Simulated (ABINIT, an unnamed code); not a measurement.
# AlCl3 (C2/m): changed settings of a GW run in ABINIT, part 2 of 2

A base run on AlCl3 (C2/m), then changed inputs.

ABINIT 10.8.3; PBEsol and many-body steps on it, plane waves. Known limits of the many-body steps: not at the basis limit; coarse k mesh.

So far. Step 2 (Screening, 2×2×2 mesh, 239 bands, screening to 141.5 eV): Local fields lower ε∞ by 21 %. On a Γ-centred mesh this coarse the value itself is usually too large, while a short band sum pulls it down. Step 3 (Base): The gap on the mesh goes from 5.15 eV to 7.84 eV, a correction of +2.69 eV.

## 4. Scissors in G

Level of this step: G0W0 on PBEsol, plane waves, norm-conserving pseudopotentials (ABINIT).

Contents of run.abi:

```
acell 3*1.0 Angstrom
rprim 
  2.957000000000 -5.117000000000 0.000000000000
  2.957000000000 5.117000000000 0.000000000000
  -1.925331082300 0.000000000000 5.838750227900
ntypat 2
znucl 13 17
natom 8
typat 1 1 2 2 2 2 2 2
xred 
  0.833800000000 0.166200000000 0.000000000000
  0.166200000000 0.833800000000 0.000000000000
  0.069510000000 0.426890000000 0.775200000000
  0.573110000000 0.930490000000 0.224800000000
  0.930490000000 0.573110000000 0.224800000000
  0.426890000000 0.069510000000 0.775200000000
  0.214700000000 0.214700000000 0.226300000000
  0.785300000000 0.785300000000 0.773700000000
pp_dirpath "pseudos"
pseudos "Al.upf, Cl.upf"
ecut 25
ngkpt 2 2 2
nshiftk 1
shiftk 0 0 0
kptopt 1
chksymbreak 0
istwfk *1
occopt 1
irdwfk 1
optdriver 4
nband 239
gwcalctyp 0
ecutsigx 25
symsigma 1
nkptgw 3
kptgw 
  0.5000000000 0.5000000000 0.0000000000
  0.5000000000 0.0000000000 0.5000000000
  0.0000000000 0.0000000000 0.0000000000
bdgw 
  23 26
  23 26
  23 26
ecuteps 5.2
irdscr 1
ppmodel 1
mbpt_sciss 0.5 eV
indata_prefix "in"
outdata_prefix "out"
tmpdata_prefix "tmp"
```

Started as:

```
OMP_NUM_THREADS=1 mpirun -n 4 abinit run.abi > log
```

The log of the run:

```text
.Version 10.8.3 of ABINIT. v10.8.2 released Aug 2026.

 Symmetries : space group C2/m (# 12); Bravais mC (1-face-center monocl.)
[... echo of the input left out ...]
== DATASET  1 ==================================================================
-   mpi_nproc: 4, omp_nthreads: 1 (-1 if OMP is not activated)

--- !DatasetInfo
iteration_state: {dtset: 1, }
dimensions: {natom: 8, nkpt: 6, mband: 239, nsppol: 1, nspinor: 1, nspden: 1, mpw: 7136, }
cutoff_energies: {ecut:  25.0, pawecutdg:  -1.0, }
electrons: {nelect:   4.80000000E+01, charge:   0.00000000E+00, occopt:   1.00000000E+00, tsmear:   1.00000000E-02, }

 SIGMA: Calculation of the GW corrections

 Based on a program developped by R.W. Godby, V. Olevano, G. Onida, and L. Reining.
 Incorporated in ABINIT by V. Olevano, G.-M. Rignanese, and M. Torrent.
.Using double precision arithmetic ; gwpc =  8

[... cell and pseudopotentials left out ...]
--------------------------------------------------------------------------------

 ==== K-mesh for the wavefunctions ====
 Number of points in the irreducible wedge :     6
[... list of points left out ...]
 Together with  4 symmetry operations and time-reversal symmetry
 yields     8 points in the full Brillouin Zone.

 ==== Q-mesh for screening function ====
 Number of points in the irreducible wedge :     6
[... list of points left out ...]
 Together with  4 symmetry operations and time-reversal symmetry
 yields     8 points in the full Brillouin Zone.

 vcoul_init : cutoff-mode = AUXILIARY_FUNCTION
 q-points for optical limit:   1
     1)      0.000010    0.000020    0.000030
 setmesh: FFT mesh size selected  =    45x   45x   50
          total number of points  =       101250

 Number of electrons calculated from density =   48.0000; Expected =   48.0000
[...]
number of plane-waves for wavefunctions          7133
 number of bands                                   239
 number of q-points in IBZ                           6
 number of frequencies                               2
 number of real frequencies                          1
 number of imag frequencies                          1

 matrix elements of self-energy operator (all in [eV])

 Perturbative Calculation

--- !SelfEnergy_ee
iteration_state: {dtset: 1, }
kpoint     : [   0.500,    0.500,    0.000, ]
spin       : 1
KS_gap     :    5.229
QP_gap     :    7.971
Delta_QP_KS:    2.742
data: !SigmaeeData |
     Band     E0 <VxcDFT>   SigX SigC(E0)      Z dSigC/dE  Sig(E)    E-E0       E
       23   0.539 -14.505 -18.603   2.405   0.807  -0.240 -15.871  -1.367  -0.828
       24   0.897 -14.768 -18.800   2.385   0.807  -0.239 -16.097  -1.329  -0.433
       25   6.126 -10.787  -6.132  -3.067   0.839  -0.192  -9.375   1.412   7.538
[...]
--- !SelfEnergy_ee
iteration_state: {dtset: 1, }
kpoint     : [   0.500,    0.000,    0.500, ]
spin       : 1
KS_gap     :    5.340
QP_gap     :    8.097
Delta_QP_KS:    2.757
data: !SigmaeeData |
     Band     E0 <VxcDFT>   SigX SigC(E0)      Z dSigC/dE  Sig(E)    E-E0       E
[...]
--- !SelfEnergy_ee
iteration_state: {dtset: 1, }
kpoint     : [   0.000,    0.000,    0.000, ]
spin       : 1
KS_gap     :    5.552
QP_gap     :    8.159
Delta_QP_KS:    2.606
data: !SigmaeeData |
     Band     E0 <VxcDFT>   SigX SigC(E0)      Z dSigC/dE  Sig(E)    E-E0       E
[...]
25   6.262 -10.660  -5.908  -3.318   0.840  -0.191  -9.376   1.284   7.546
       26   6.389 -11.203  -6.350  -3.147   0.835  -0.197  -9.695   1.508   7.897

== END DATASET(S) ==============================================================
================================================================================

 -outvars: echo values of variables after computation  --------
           etotal      0.0000000000E+00
            nband         239
             nkpt           6
          spgroup          12
 [... the other variables as echoed above ...]

 Calculation completed.
```

Numbers from this step:

```
G0W0 gap on the points computed              : 7.891 eV
starting gap on the mesh                     : 5.152 eV
k of the valence top                         : 0.5, 0.5, 0
k of the conduction bottom                   : 0.5, 0, 0.5
Z at the valence top                         : 0.807
Z at the conduction bottom                   : 0.839
least direct G0W0 gap on the computed points : 7.971 eV
```

## 5. Screening cutoff above the file's

run.abi, as its differences from that of step 4:

```diff
@@ -43,6 +43,5 @@
   23 26
-ecuteps 5.2
+ecuteps 20.8
 irdscr 1
 ppmodel 1
-mbpt_sciss 0.5 eV
 indata_prefix "in"
```

The log of the run:

```text
.Version 10.8.3 of ABINIT. v10.8.2 released Aug 2026.

 Symmetries : space group C2/m (# 12); Bravais mC (1-face-center monocl.)
[... echo of the input left out ...]
== DATASET  1 ==================================================================
-   mpi_nproc: 4, omp_nthreads: 1 (-1 if OMP is not activated)

--- !DatasetInfo
iteration_state: {dtset: 1, }
dimensions: {natom: 8, nkpt: 6, mband: 239, nsppol: 1, nspinor: 1, nspden: 1, mpw: 7136, }
cutoff_energies: {ecut:  25.0, pawecutdg:  -1.0, }
electrons: {nelect:   4.80000000E+01, charge:   0.00000000E+00, occopt:   1.00000000E+00, tsmear:   1.00000000E-02, }

 SIGMA: Calculation of the GW corrections

 Based on a program developped by R.W. Godby, V. Olevano, G. Onida, and L. Reining.
 Incorporated in ABINIT by V. Olevano, G.-M. Rignanese, and M. Torrent.
.Using double precision arithmetic ; gwpc =  8

[... cell and pseudopotentials left out ...]
--------------------------------------------------------------------------------

 ==== K-mesh for the wavefunctions ====
 Number of points in the irreducible wedge :     6
[... list of points left out ...]
 Together with  4 symmetry operations and time-reversal symmetry
 yields     8 points in the full Brillouin Zone.

 ==== Q-mesh for screening function ====
 Number of points in the irreducible wedge :     6
[... list of points left out ...]
 Together with  4 symmetry operations and time-reversal symmetry
 yields     8 points in the full Brillouin Zone.

 vcoul_init : cutoff-mode = AUXILIARY_FUNCTION
 q-points for optical limit:   1
     1)      0.000010    0.000020    0.000030
 setmesh: FFT mesh size selected  =    45x   45x   50
          total number of points  =       101250

 Number of electrons calculated from density =   48.0000; Expected =   48.0000
[...]
number of plane-waves for wavefunctions          7133
 number of bands                                   239
 number of q-points in IBZ                           6
 number of frequencies                               2
 number of real frequencies                          1
 number of imag frequencies                          1

 matrix elements of self-energy operator (all in [eV])

 Perturbative Calculation

--- !SelfEnergy_ee
iteration_state: {dtset: 1, }
kpoint     : [   0.500,    0.500,    0.000, ]
spin       : 1
KS_gap     :    5.229
QP_gap     :    7.922
Delta_QP_KS:    2.693
data: !SigmaeeData |
     Band     E0 <VxcDFT>   SigX SigC(E0)      Z dSigC/dE  Sig(E)    E-E0       E
       23   0.539 -14.505 -18.603   2.381   0.806  -0.241 -15.889  -1.385  -0.846
       24   0.897 -14.768 -18.800   2.361   0.806  -0.240 -16.116  -1.348  -0.451
       25   6.126 -10.787  -6.132  -3.050   0.838  -0.193  -9.442   1.345   7.471
[...]
--- !SelfEnergy_ee
iteration_state: {dtset: 1, }
kpoint     : [   0.500,    0.000,    0.500, ]
spin       : 1
KS_gap     :    5.340
QP_gap     :    8.048
Delta_QP_KS:    2.708
data: !SigmaeeData |
     Band     E0 <VxcDFT>   SigX SigC(E0)      Z dSigC/dE  Sig(E)    E-E0       E
[...]
--- !SelfEnergy_ee
iteration_state: {dtset: 1, }
kpoint     : [   0.000,    0.000,    0.000, ]
spin       : 1
KS_gap     :    5.552
QP_gap     :    8.108
Delta_QP_KS:    2.556
data: !SigmaeeData |
     Band     E0 <VxcDFT>   SigX SigC(E0)      Z dSigC/dE  Sig(E)    E-E0       E
[...]
25   6.262 -10.660  -5.908  -3.304   0.839  -0.191  -9.445   1.216   7.478
       26   6.389 -11.203  -6.350  -3.129   0.834  -0.199  -9.765   1.439   7.827

== END DATASET(S) ==============================================================
================================================================================

 -outvars: echo values of variables after computation  --------
           etotal      0.0000000000E+00
            nband         239
             nkpt           6
          spgroup          12
 [... the other variables as echoed above ...]

 Calculation completed.
```

The run ended normally, though the input holds a fault or crude settings.

The fault put into this input: screening cutoff above the file's. It printed a gap of 7.84 eV, the value of the sound run: the program fell back on what its files hold, so an unchanged gap is no proof of convergence.

## 6. The runs together

```csv
run,mesh,bands,screening cutoff (eV),DFT gap (eV),gap on the mesh (eV),direct (eV),ε∞ used
base,2×2×2,239,141.5,5.152,7.842,7.922,2.91
scissors in G,2×2×2,239,141.5,5.152,7.891,7.971,2.91
```

## 7. Summary of results

```
base          : 7.842 eV
scissors in G : 7.891 eV
known limits  : not at the basis limit; coarse k mesh
```

**Reading.** Scissors in G: +0.049 eV against base (keys changed: mbpt_sciss). Bands and cutoff are finite, so the gap is not at the basis limit. The miss can reach some tenths of an eV and take either sign; the mesh is an error of its own. In the G0W0 runs levels were corrected at 3 k points alone, so a gap called «on the mesh» is the least over those, and an edge elsewhere would be missed. The 2×2×2 mesh is coarse for this cell, which bears on the long-range parts of exchange and screening.

[Paths, hosts, dates, memory and timing lines, banners, echoed tables and standing remarks are left out of the program output.]

[Logs are printed without paths, hosts, clocks, repeated set-up lines and the standing remarks that a program may print on its own settings, such as how far it seeks lower states.]

[Runs of the session that timed out or met a known fault of the program may be left out.]

[Hosts, paths, dates, database ids (printed as entryN), source tags and the programs' standing remarks are cut or masked in the printed files.]

[G0W0 gaps are taken among the corrected bands and points alone; a level outside them can change the order at an edge.]

[Where the unnamed code stands beside ABINIT at settings called matched, ABINIT's density can come from a denser mesh and the files from another edition; pairs whose starting gaps differed by over 0.03 eV were left out, so agreement reads better than it is.]
